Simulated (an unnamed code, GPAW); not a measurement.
# Dielectric function and optical constants of Sn2SO (model structure)

Aim: the dielectric function of Sn2SO (model structure), and the optical constants that follow from it. The cell was made here by substitution or stacking, whether or not such a phase is known. It was built so: 1 of the 2 S atoms of the cell replaced by O in the Cmcm structure of SnS. The cell is first relaxed with the unnamed code.

Calculated with GPAW 26.7.0; DFT, PBE, plane-wave PAW (GPAW data sets), scalar-relativistic, RPA, optical limit.

## Step 1: The structure

The structure is orthorhombic, space group Amm2 (No. 38). The conventional cell has a = 3.877 Å, b = 3.850 Å, c = 10.654 Å, α = 90.00°, β = 90.00°, γ = 90.00°. Nearest to Sn lie 1 O at 2.44 Å and 4 S at 2.75 Å. Nearest to Sn lie 1 S at 2.44 Å. Nearest to S lie 5 Sn at 2.44 to 2.75 Å. O has 1 Sn at 2.44 Å nearest. 1 of the 2 S atoms of the cell replaced by O in the Cmcm structure of SnS. Farther neighbours and most contacts between anions are not listed.

As a file:

```cif
data_structure
_symmetry_space_group_name_H-M 'Amm2'
_symmetry_Int_Tables_number 38
_cell_length_a 3.8766
_cell_length_b 3.8497
_cell_length_c 10.6543
_cell_angle_alpha 90.000
_cell_angle_beta 90.000
_cell_angle_gamma 90.000
_cell_volume 159.00
loop_
_atom_site_label
_atom_site_type_symbol
_atom_site_symmetry_multiplicity
_atom_site_Wyckoff_symbol
_atom_site_fract_x
_atom_site_fract_y
_atom_site_fract_z
_atom_site_occupancy
Sn1 Sn 2 b 0.50000 0.00000 0.88000 1
Sn2 Sn 2 a 0.00000 0.50000 0.62000 1
S1 S 2 a 0.00000 0.50000 0.84900 1
O1 O 2 b 0.50000 0.00000 0.65100 1
```

## Step 2: Relaxation

The structure was built or cut out here, so it is relaxed before any spectrum is computed.

This step: DFT, PBE, plane-wave PAW, default files, scalar-relativistic, relaxation (unnamed code).

input.yaml reads:

```yaml
crystal:
  lattice:
    - [1.924825, -5.32714344, 0.0]
    - [1.924825, 5.32714344, 0.0]
    - [0.0, 0.0, 3.87656414]
  atoms:
    - { symbol: Sn, position: [0.12, 0.88, 0.75] }
    - { symbol: Sn, position: [0.88, 0.12, 0.25] }
    - { symbol: S, position: [0.651, 0.349, 0.25] }
    - { symbol: O, position: [0.349, 0.651, 0.75] }
kpoints:
  mp_grid: { grid: [6, 6, 6] }
scf:
  occupations: { method: fermi_dirac, width: 0.05 }
hamiltonian:
  xc: pbe
output:
  forces: true
  stress: true
relax:
  f_tol: 0.02
  max_steps: 50
  cell: {}
```

Run with:

```bash
dft run input.yaml --threads 1 --pin off --max-ram 4096MiB --backend cpu --events-out ev --progress --plain --runs-dir out
```

Numbers of over 12 decimals in the logs are rounded to 6 here.

What it wrote:

```text
Engine: dft, aarch64-unknown-linux-gnu
Pseudopotentials: kind: paw
Pseudopotential: Sn, paw, valence charge 14, recommended cutoff 420 eV (normal), Sn.paw
Pseudopotential: S, paw, valence charge 6, recommended cutoff 420 eV (normal), S.paw
Pseudopotential: O, paw, valence charge 6, recommended cutoff 420 eV (normal), O.paw
Functional definition: PBE
  parameter kappa = 0.804
  parameter beta = 0.066725
  exchange = pbe_x(kappa = kappa, mu = beta*pi^2/3)
  correlation = pbe_c(beta = beta)
Crystal: 4 atoms, lattice volume = 79.499 Å³
Basis set: ecut = 420 eV, 1567 PW (Γ), exchange–correlation on 80×80×54 points (8 copies of the dense FFT grid, shifted against one another)
Bands: 24, of which v1, the nominal top of the filled ones, is band 20 counted from 1 (19 counted from 0)
Symmetry: 4 space group operations
Space group: Amm2 (ITA 38), of the structure as read, at distance tolerance 4.3e-5 Å
k-points: 52 of 216 (time reversal used)
Non-local potential: Sn, projectors of the file, l = 0: 2, l = 1: 2, l = 2: 2, l = 3: 2
Non-local potential: S, projectors of the file, l = 0: 2, l = 1: 2, l = 2: 2
Non-local potential: O, projectors of the file, l = 0: 2, l = 1: 2, l = 2: 1
PAW form: soft (Blöchl's): semilocal exchange-correlation on the pseudo side does not see the compensation charge
PAW one-centre angular grid: Sn, 590 points (default); XC on 64 Gauss nodes
PAW one-centre angular grid: S, 110 points (default); XC on 64 Gauss nodes
PAW one-centre angular grid: O, 110 points (default); XC on 64 Gauss nodes
Initial density: superposition of atomic densities (neutral atoms: chi_scale 0, normalization atom), corrected by the library's trained network
Initial wavefunctions: pseudopotential atomic-orbital guess
Functional: x = pbe(κ = 0.804, μ = 0.219515), c = pbe(β = 0.066725)
SCF iter   1: F=—  HF=-13517.391358 eV  |F-HF|=—  |Δ(HF+E_count)|=         —  Δρ=2.91e-3  dr2=6.08e-3  ethr=1.77e-3  ⟨swp⟩=6.5  Hψ=6139  notcnv=0
preconditioner: auto → Resta (q_TF=auto, 2.433 Å⁻¹)  ε∞=3.5  [insulator: Δε(μ)=0.280 eV  Ē_g=16.651 eV  σ=0.050 eV  W_gap=0.60  n_scr=26 (ndim 8)  ℏωp=26.3 eV  f_vac=0.000  D(μ)=0.28/eV (n_scr^D=0)  ε∞_Penn≈3.5]
SCF iter   2: F=—  HF=-13517.389659 eV  |F-HF|=—  |Δ(HF+E_count)|=   1.70e-3  Δρ=1.32e-3  dr2=1.40e-3  ethr=1.52e-5  ⟨swp⟩=2.5  Hψ=2540  notcnv=0
SCF iter   3: F=—  HF=-13517.389874 eV  |F-HF|=—  |Δ(HF+E_count)|=   2.16e-4  Δρ=3.49e-4  dr2=7.05e-5  ethr=3.51e-6  ⟨swp⟩=2.9  Hψ=2230  notcnv=0
SCF iter   4: F=—  HF=-13517.389880 eV  |F-HF|=—  |Δ(HF+E_count)|=   5.52e-6  Δρ=1.12e-4  dr2=8.38e-6  ethr=1.76e-7  ⟨swp⟩=2.0  Hψ=2261  notcnv=0
SCF iter   5: F=—  HF=-13517.389883 eV  |F-HF|=—  |Δ(HF+E_count)|=   3.38e-6  Δρ=2.12e-5  dr2=3.04e-7  ethr=2.09e-8  ⟨swp⟩=2.0  Hψ=2288  notcnv=0
SCF iter   6: F=-13517.389883 eV  HF=-13517.389883 eV  |F-HF|=5.01e-9  |Δ(HF+E_count)|=   1.37e-7  Δρ=4.42e-6  dr2=1.69e-8  ethr=2.50e-10  ⟨swp⟩=5.0  Hψ=4250  notcnv=0
SCF 1 converged in 6 iterations: F = -13517.389883 eV  dr2 = 1.69e-8
  greatest PAW one-centre occupation: 0.993 electrons in one spin orbital (limit 2), on the Sn atom at site 1 (counted from 0), in its partial waves of l = 2
relax step   1: F+E_penalty+E_count = -13517.38988324 eV  Δ(F+E_penalty+E_count) = +0.000e0 eV  max|allowed force component| = 1.300e0 eV/Å  Δτ_max = 0.0000 Å  P = +1.495 GPa  Ω = 79.499 Å³  (6 SCF iters, dr2 threshold 1.00e-7 eV, accepted)
Crystal: 4 atoms, lattice volume = 83.183 Å³
Basis set: ecut = 420 eV, 1645 PW (Γ), exchange–correlation on 80×80×54 points (8 copies of the dense FFT grid, shifted against one another)
Initial density: handed on by an earlier stage of this run
Initial wavefunctions: those handed on with the density
iter 1 solved again at ethr=2.44e-4 eV; its pass at ethr=3.10e-3 eV (dr2=9.76e-2 eV) is discarded
SCF iter   1: F=—  HF=-13517.787038 eV  |F-HF|=—  |Δ(HF+E_count)|=         —  Δρ=1.38e-2  dr2=1.00e-1  ethr=2.44e-4  ⟨swp⟩=1.2  Hψ=7706  notcnv=0
preconditioner: auto → Resta (q_TF=auto, 2.415 Å⁻¹)  ε∞=3.4  [insulator: Δε(μ)=0.215 eV  Ē_g=16.730 eV  σ=0.050 eV  W_gap=0.76  n_scr=26 (ndim 8)  ℏωp=25.7 eV  f_vac=0.004  D(μ)=0.12/eV (n_scr^D=0)  ε∞_Penn≈3.4]
SCF iter   2: F=—  HF=-13517.765597 eV  |F-HF|=—  |Δ(HF+E_count)|=   2.14e-2  Δρ=5.99e-3  dr2=2.04e-2  ethr=2.44e-4  ⟨swp⟩=2.5  Hψ=1765  notcnv=0
SCF iter   3: F=—  HF=-13517.762422 eV  |F-HF|=—  |Δ(HF+E_count)|=   3.18e-3  Δρ=8.54e-4  dr2=5.36e-4  ethr=5.11e-5  ⟨swp⟩=2.0  Hψ=1967  notcnv=0
SCF iter   4: F=—  HF=-13517.762589 eV  |F-HF|=—  |Δ(HF+E_count)|=   1.67e-4  Δρ=1.74e-4  dr2=2.63e-5  ethr=1.34e-6  ⟨swp⟩=2.0  Hψ=1657  notcnv=0
SCF iter   5: F=—  HF=-13517.762640 eV  |F-HF|=—  |Δ(HF+E_count)|=   5.04e-5  Δρ=5.21e-5  dr2=2.55e-6  ethr=6.58e-8  ⟨swp⟩=2.0  Hψ=2277  notcnv=0
SCF iter   6: F=-13517.762641 eV  HF=-13517.762641 eV  |F-HF|=6.27e-8  |Δ(HF+E_count)|=   1.37e-6  Δρ=1.40e-5  dr2=1.81e-7  ethr=1.00e-9  ⟨swp⟩=5.2  Hψ=4964  notcnv=0
SCF 2 converged in 6 iterations: F = -13517.762641 eV  dr2 = 1.81e-7
relax step   2: F+E_penalty+E_count = -13517.76264102 eV  Δ(F+E_penalty+E_count) = -3.728e-1 eV  max|allowed force component| = 5.572e-1 eV/Å  Δτ_max = 0.1946 Å  P = +1.077 GPa  Ω = 83.183 Å³  energy of the carried Pulay correction = -4.479e-3 eV  (6 SCF iters, dr2 threshold 4.00e-7 eV, accepted)
Crystal: 4 atoms, lattice volume = 86.347 Å³
Basis set: ecut = 420 eV, 1689 PW (Γ), exchange–correlation on 80×80×54 points (8 copies of the dense FFT grid, shifted against one another)
iter 1 solved again at ethr=5.62e-4 eV; its pass at ethr=3.10e-3 eV (dr2=2.25e-1 eV) is discarded
SCF iter   1: F=—  HF=-13517.529521 eV  |F-HF|=—  |Δ(HF+E_count)|=         —  Δρ=1.86e-2  dr2=2.23e-1  ethr=5.62e-4  ⟨swp⟩=1.0  Hψ=7650  notcnv=0
preconditioner: auto → Resta (q_TF=auto, 2.400 Å⁻¹)  ε∞=3.3  [insulator: Δε(μ)=0.237 eV  Ē_g=16.589 eV  σ=0.050 eV  W_gap=0.58  n_scr=26 (ndim 8)  ℏωp=25.3 eV  f_vac=0.015  D(μ)=0.29/eV (n_scr^D=0)  ε∞_Penn≈3.3]
SCF iter   2: F=—  HF=-13517.498761 eV  |F-HF|=—  |Δ(HF+E_count)|=   3.08e-2  Δρ=1.06e-2  dr2=8.59e-2  ethr=5.58e-4  ⟨swp⟩=2.0  Hψ=1977  notcnv=0
SCF iter   3: F=—  HF=-13517.486160 eV  |F-HF|=—  |Δ(HF+E_count)|=   1.26e-2  Δρ=4.39e-3  dr2=9.74e-3  ethr=2.15e-4  ⟨swp⟩=2.0  Hψ=2102  notcnv=0
SCF iter   4: F=—  HF=-13517.485966 eV  |F-HF|=—  |Δ(HF+E_count)|=   1.94e-4  Δρ=1.01e-3  dr2=6.55e-4  ethr=2.44e-5  ⟨swp⟩=2.0  Hψ=1788  notcnv=0
SCF iter   5: F=—  HF=-13517.486195 eV  |F-HF|=—  |Δ(HF+E_count)|=   2.29e-4  Δρ=2.17e-4  dr2=4.60e-5  ethr=1.64e-6  ⟨swp⟩=2.0  Hψ=1650  notcnv=0
SCF iter   6: F=—  HF=-13517.486495 eV  |F-HF|=—  |Δ(HF+E_count)|=   3.00e-4  Δρ=5.41e-5  dr2=2.65e-6  ethr=1.15e-7  ⟨swp⟩=2.0  Hψ=2029  notcnv=0
SCF iter   7: F=-13517.486498 eV  HF=-13517.486498 eV  |F-HF|=1.07e-7  |Δ(HF+E_count)|=   3.27e-6  Δρ=1.15e-5  dr2=1.95e-7  ethr=1.00e-9  ⟨swp⟩=5.4  Hψ=4936  notcnv=0
SCF 3 converged in 7 iterations: F = -13517.486498 eV  dr2 = 1.95e-7
  greatest PAW one-centre occupation: 0.993 electrons in one spin orbital (limit 2), on the Sn atom at site 0 (counted from 0), in its partial waves of l = 2
relax step   3: F+E_penalty+E_count = -13517.48649820 eV  Δ(F+E_penalty+E_count) = +2.761e-1 eV  max|allowed force component| = 3.588e0 eV/Å  Δτ_max = 0.1949 Å  P = +3.342 GPa  Ω = 86.347 Å³  energy of the carried Pulay correction = -8.167e-3 eV  (7 SCF iters, dr2 threshold 4.00e-7 eV, rejected (line search))
[... from here on, the SCF cycles and remarks between the steps are left out ...]
relax step   4: F+E_penalty+E_count = -13517.79806050 eV  Δ(F+E_penalty+E_count) = -3.542e-2 eV  max|allowed force component| = 2.047e-1 eV/Å  Δτ_max = 0.0536 Å  P = -1.137 GPa  Ω = 86.693 Å³  energy of the carried Pulay correction = -8.562e-3 eV  (13 SCF iters, accepted)
relax step   5: F+E_penalty+E_count = -13517.80512363 eV  Δ(F+E_penalty+E_count) = -7.063e-3 eV  max|allowed force component| = 5.285e-2 eV/Å  Δτ_max = 0.0200 Å  P = +0.058 GPa  Ω = 85.598 Å³  energy of the carried Pulay correction = -7.307e-3 eV  (6 SCF iters, dr2 threshold 4.00e-7 eV, accepted)
relax step   6: F+E_penalty+E_count = -13517.80561901 eV  Δ(F+E_penalty+E_count) = -4.954e-4 eV  max|allowed force component| = 5.753e-3 eV/Å  Δτ_max = 0.0079 Å  P = -0.017 GPa  Ω = 85.542 Å³  energy of the carried Pulay correction = -7.242e-3 eV  (6 SCF iters, dr2 threshold 1.75e-7 eV, accepted)
relax step   7: F+E_penalty+E_count = -13517.80568949 eV  Δ(F+E_penalty+E_count) = -7.048e-5 eV  max|allowed force component| = 3.097e-3 eV/Å  Δτ_max = 0.0006 Å  P = -0.005 GPa  Ω = 85.505 Å³  energy of the carried Pulay correction = -7.200e-3 eV  (6 SCF iters, dr2 threshold 1.34e-8 eV, accepted)
relax step   8: F+E_penalty+E_count = -13517.81687001 eV  Δ(F+E_penalty+E_count) = -1.118e-2 eV  max|allowed force component| = 5.787e-3 eV/Å  Δτ_max = 0.0000 Å  P = +0.173 GPa  Ω = 85.505 Å³  stress off target by 2.90e-1 GPa  SCF on the basis re-selected at this cell (its energy is not comparable with the rows above)  (7 SCF iters)
relax step   9: F+E_penalty+E_count = -13517.81661201 eV  Δ(F+E_penalty+E_count) = +2.580e-4 eV  max|allowed force component| = 4.348e-3 eV/Å  Δτ_max = 0.0064 Å  P = -0.011 GPa  Ω = 86.007 Å³  energy of the carried Pulay correction = -6.095e-4 eV  (6 SCF iters, dr2 threshold 2.11e-7 eV, accepted)
relax step  10: F+E_penalty+E_count = -13517.81661072 eV  Δ(F+E_penalty+E_count) = +1.286e-6 eV  max|allowed force component| = 2.872e-3 eV/Å  Δτ_max = 0.0070 Å  P = +0.013 GPa  Ω = 86.126 Å³  energy of the carried Pulay correction = -7.535e-4 eV  (5 SCF iters, dr2 threshold 2.67e-8 eV, accepted)
iter 1 solved again at ethr=2.07e-7 eV; its pass at ethr=3.10e-3 eV (dr2=8.30e-5 eV) is discarded
SCF iter   1: F=—  HF=-13517.817323 eV  |F-HF|=—  |Δ(HF+E_count)|=         —  Δρ=4.86e-5  dr2=2.39e-7  ethr=2.07e-7  ⟨swp⟩=3.1  Hψ=9233  notcnv=0
preconditioner: auto → Resta (q_TF=auto, 2.401 Å⁻¹)  ε∞=3.3  [insulator: Δε(μ)=0.155 eV  Ē_g=16.577 eV  σ=0.050 eV  W_gap=0.60  n_scr=26 (ndim 8)  ℏωp=25.3 eV  f_vac=0.011  D(μ)=0.23/eV (n_scr^D=0)  ε∞_Penn≈3.3]
SCF iter   2: F=—  HF=-13517.817382 eV  |F-HF|=—  |Δ(HF+E_count)|=   5.97e-5  Δρ=2.49e-5  dr2=1.50e-7  ethr=5.99e-10  ⟨swp⟩=2.4  Hψ=2324  notcnv=0
SCF iter   3: F=—  HF=-13517.817385 eV  |F-HF|=—  |Δ(HF+E_count)|=   2.22e-6  Δρ=1.42e-5  dr2=4.26e-8  ethr=3.76e-10  ⟨swp⟩=2.0  Hψ=1762  notcnv=0
SCF iter   4: F=—  HF=-13517.817385 eV  |F-HF|=—  |Δ(HF+E_count)|=   7.97e-7  Δρ=1.48e-6  dr2=7.79e-10  ethr=1.06e-10  ⟨swp⟩=2.0  Hψ=1762  notcnv=0
SCF iter   5: F=—  HF=-13517.817385 eV  |F-HF|=—  |Δ(HF+E_count)|=   3.79e-9  Δρ=4.71e-7  dr2=1.82e-10  ethr=1.95e-12  ⟨swp⟩=2.0  Hψ=1752  notcnv=0
SCF iter   6: F=-13517.817385 eV  HF=-13517.817385 eV  |F-HF|=1.09e-11  |Δ(HF+E_count)|=  3.55e-10  Δρ=9.56e-8  dr2=1.10e-11  ethr=1.00e-12  ⟨swp⟩=3.5  Hψ=4872  notcnv=0
SCF 11 converged in 6 iterations: F = -13517.817385 eV  dr2 = 1.10e-11
relax step  11: F+E_penalty+E_count = -13517.81738534 eV  Δ(F+E_penalty+E_count) = -7.746e-4 eV  max|allowed force component| = 3.177e-3 eV/Å  Δτ_max = 0.0000 Å  P = +0.017 GPa  Ω = 86.126 Å³  stress off target by 2.09e-2 GPa  SCF on the basis re-selected at this cell (its energy is not comparable with the rows above)  (6 SCF iters)
basis re-selected at this cell: Δ(F+E_penalty+E_count) = -7.746e-4 eV, ΔP = +0.004 GPa vs the last step (what re-selecting the basis moved, of the pressure what is left beyond the Pulay correction that the steps carried, after the strain that the cell walked since its last selection, with what the two solves' SCF thresholds leave and, on support functions, any second-order correction that the steps lacked; it is no m [...]
SCF converged after 6 iterations
Free energy (F): -13517.817385 eV
Harris-Foulkes:  -13517.817385 eV  (|F-HF|=1.09e-11)
Internal energy: -13517.815417 eV  (E = F + TS)
E sigma→0 (E₀):  -13517.816401 eV
Entropy (-TS):   -0.001968 eV (-0.492 meV/atom)
Fermi energy:    8.799027 eV
--- Per-component energies (eV) ---
  E_band       = -210.992362
  E_kinetic    = 649.764199
  E_local      = -2387.359152  (includes V_loc(G=0)·N_el)
  E_nonlocal   = 11.332948
  E_hartree    = 1315.555659
  E_xc         = -936.616487
  E_vxc        = -373.710894  (∫ρ·V_xc dr)
  E_paw        = -9025.322307  (= ΣΔE_a)
  E_vpaw       = -742.133066  (= ΣTr[D̂ρ^β])
  E_aug_tail   = 0.002336  (compensation charges beyond the density's cutoff)
  E_ewald      = -3145.172614
  E_smearing   = -0.001968  (= −TS)
  E_closure    = 0.000000  (closes the sum)
  Σ components = -13517.817385   (vs F -13517.817385, Δ=0.00e0)
--- Forces (eV/Å), atoms counted from 1 ---
  atom   1  Sn     0.00000000     0.00192866    -0.00000000
  atom   2  Sn     0.00000000     0.00278329    -0.00000000
  atom   3  S      0.00000000    -0.00153493    -0.00000000
  atom   4  O     -0.00000000    -0.00317701     0.00000000
  max |Σ_I F_I| component: 1.91e-9 eV/Å
--- Stress (GPa, compression-positive) ---
        0.020943      -0.000000       0.000000
       -0.000000       0.014533       0.000000
        0.000000       0.000000       0.015417
  P = ⅓ Tr σ = 0.0170 GPa (0.170 kbar)
--- Relaxed structure (9 steps of the walk, 8 accepted, 2 SCFs on fresh bases) ---
  F+E_penalty+E_count = -13517.81738534 eV   max|allowed force component| = 3.177e-3 eV/Å   (the final SCF, on the basis selected at the relaxed cell)
  cell:  # Å, volume = 86.1262 Å³
    - [1.949419, -5.646324, -2.044575310644568e-17]
    - [1.949419, 5.646324, 2.044575310644568e-17]
    - [0, 1.487838166935879e-17, 3.912322]
  atoms:
    - { symbol: Sn, position: [0.143908, 0.856092, 0.750000] }
    - { symbol: Sn, position: [0.877547, 0.122453, 0.25] }
    - { symbol: S, position: [0.648450, 0.351550, 0.25] }
    - { symbol: O, position: [0.330094, 0.669906, 0.750000] }
```

The job ended after 86 s (1 thread of Arm Neoverse V2, shared host; peak memory 0.38 GiB).

Step by step:

```csv
step,energy less that of the first step (eV),largest force component (eV/Å),pressure (GPa),volume (Å³)
1,0.0000,1.3004,1.49,79.50
2,-0.3728,0.5572,1.08,83.18
3,-0.0966,3.5878,3.34,86.35
4,-0.4082,0.2047,-1.14,86.69
5,-0.4152,0.0528,0.06,85.60
6,-0.4157,0.0058,-0.02,85.54
7,-0.4158,0.0031,0.00,85.51
8*,-0.4270,0.0058,0.17,85.51
9,-0.4267,0.0043,-0.01,86.01
10,-0.4267,0.0029,0.01,86.13
11*,-0.4275,0.0032,0.02,86.13
```

Relaxation steps marked * repeat the geometry before them on a plane-wave basis chosen anew for their cell, so energy and pressure can jump there. Relaxation step 3 was tried and not accepted.

The run keeps the 4 symmetry operations that it works with, so distortions that break them were not tested.

| conventional cell, symmetrised | before | after | change |
| --- | --- | --- | --- |
| a (Å) | 3.877 | 3.912 | +0.9 % |
| b (Å) | 3.850 | 3.899 | +1.3 % |
| c (Å) | 10.654 | 11.293 | +6.0 % |
| volume (Å³/atom) | 19.87 | 21.53 | +8.3 % |

The atoms that moved most (Å, as changes of fractional coordinates times the final cell):

| atom | dx | dy | dz | length |
| --- | --- | --- | --- | --- |
| Sn1 | 0.000 | -0.270 | 0.000 | 0.270 |
| O4 | 0.000 | 0.213 | 0.000 | 0.213 |
| S3 | 0.000 | 0.029 | 0.000 | 0.029 |
| Sn2 | 0.000 | 0.028 | 0.000 | 0.028 |

The relaxed structure:

```
Sn S O
1.0
     1.94942   -5.64632    0.00000
     1.94942    5.64632    0.00000
     0.00000    0.00000    3.91232
Sn S O
2 1 1
Direct
  0.14391 0.85609 0.75000
  0.87755 0.12245 0.25000
  0.64845 0.35155 0.25000
  0.33009 0.66991 0.75000
```

The relaxation ends with a largest force component of 0.0032 eV/Å and a pressure of 0.02 GPa.

(Continued in part 2 of 3.)

[Machine, clock and banner lines and Python warnings are left out of the logs.]

[Logs are printed without paths, hosts, clocks, repeated set-up lines and the standing remarks that a program may print on its own settings, such as how far it seeks lower states.]

[Hosts, paths, dates, database ids (printed as entryN), source tags and the programs' standing remarks are cut or masked in the printed files.]
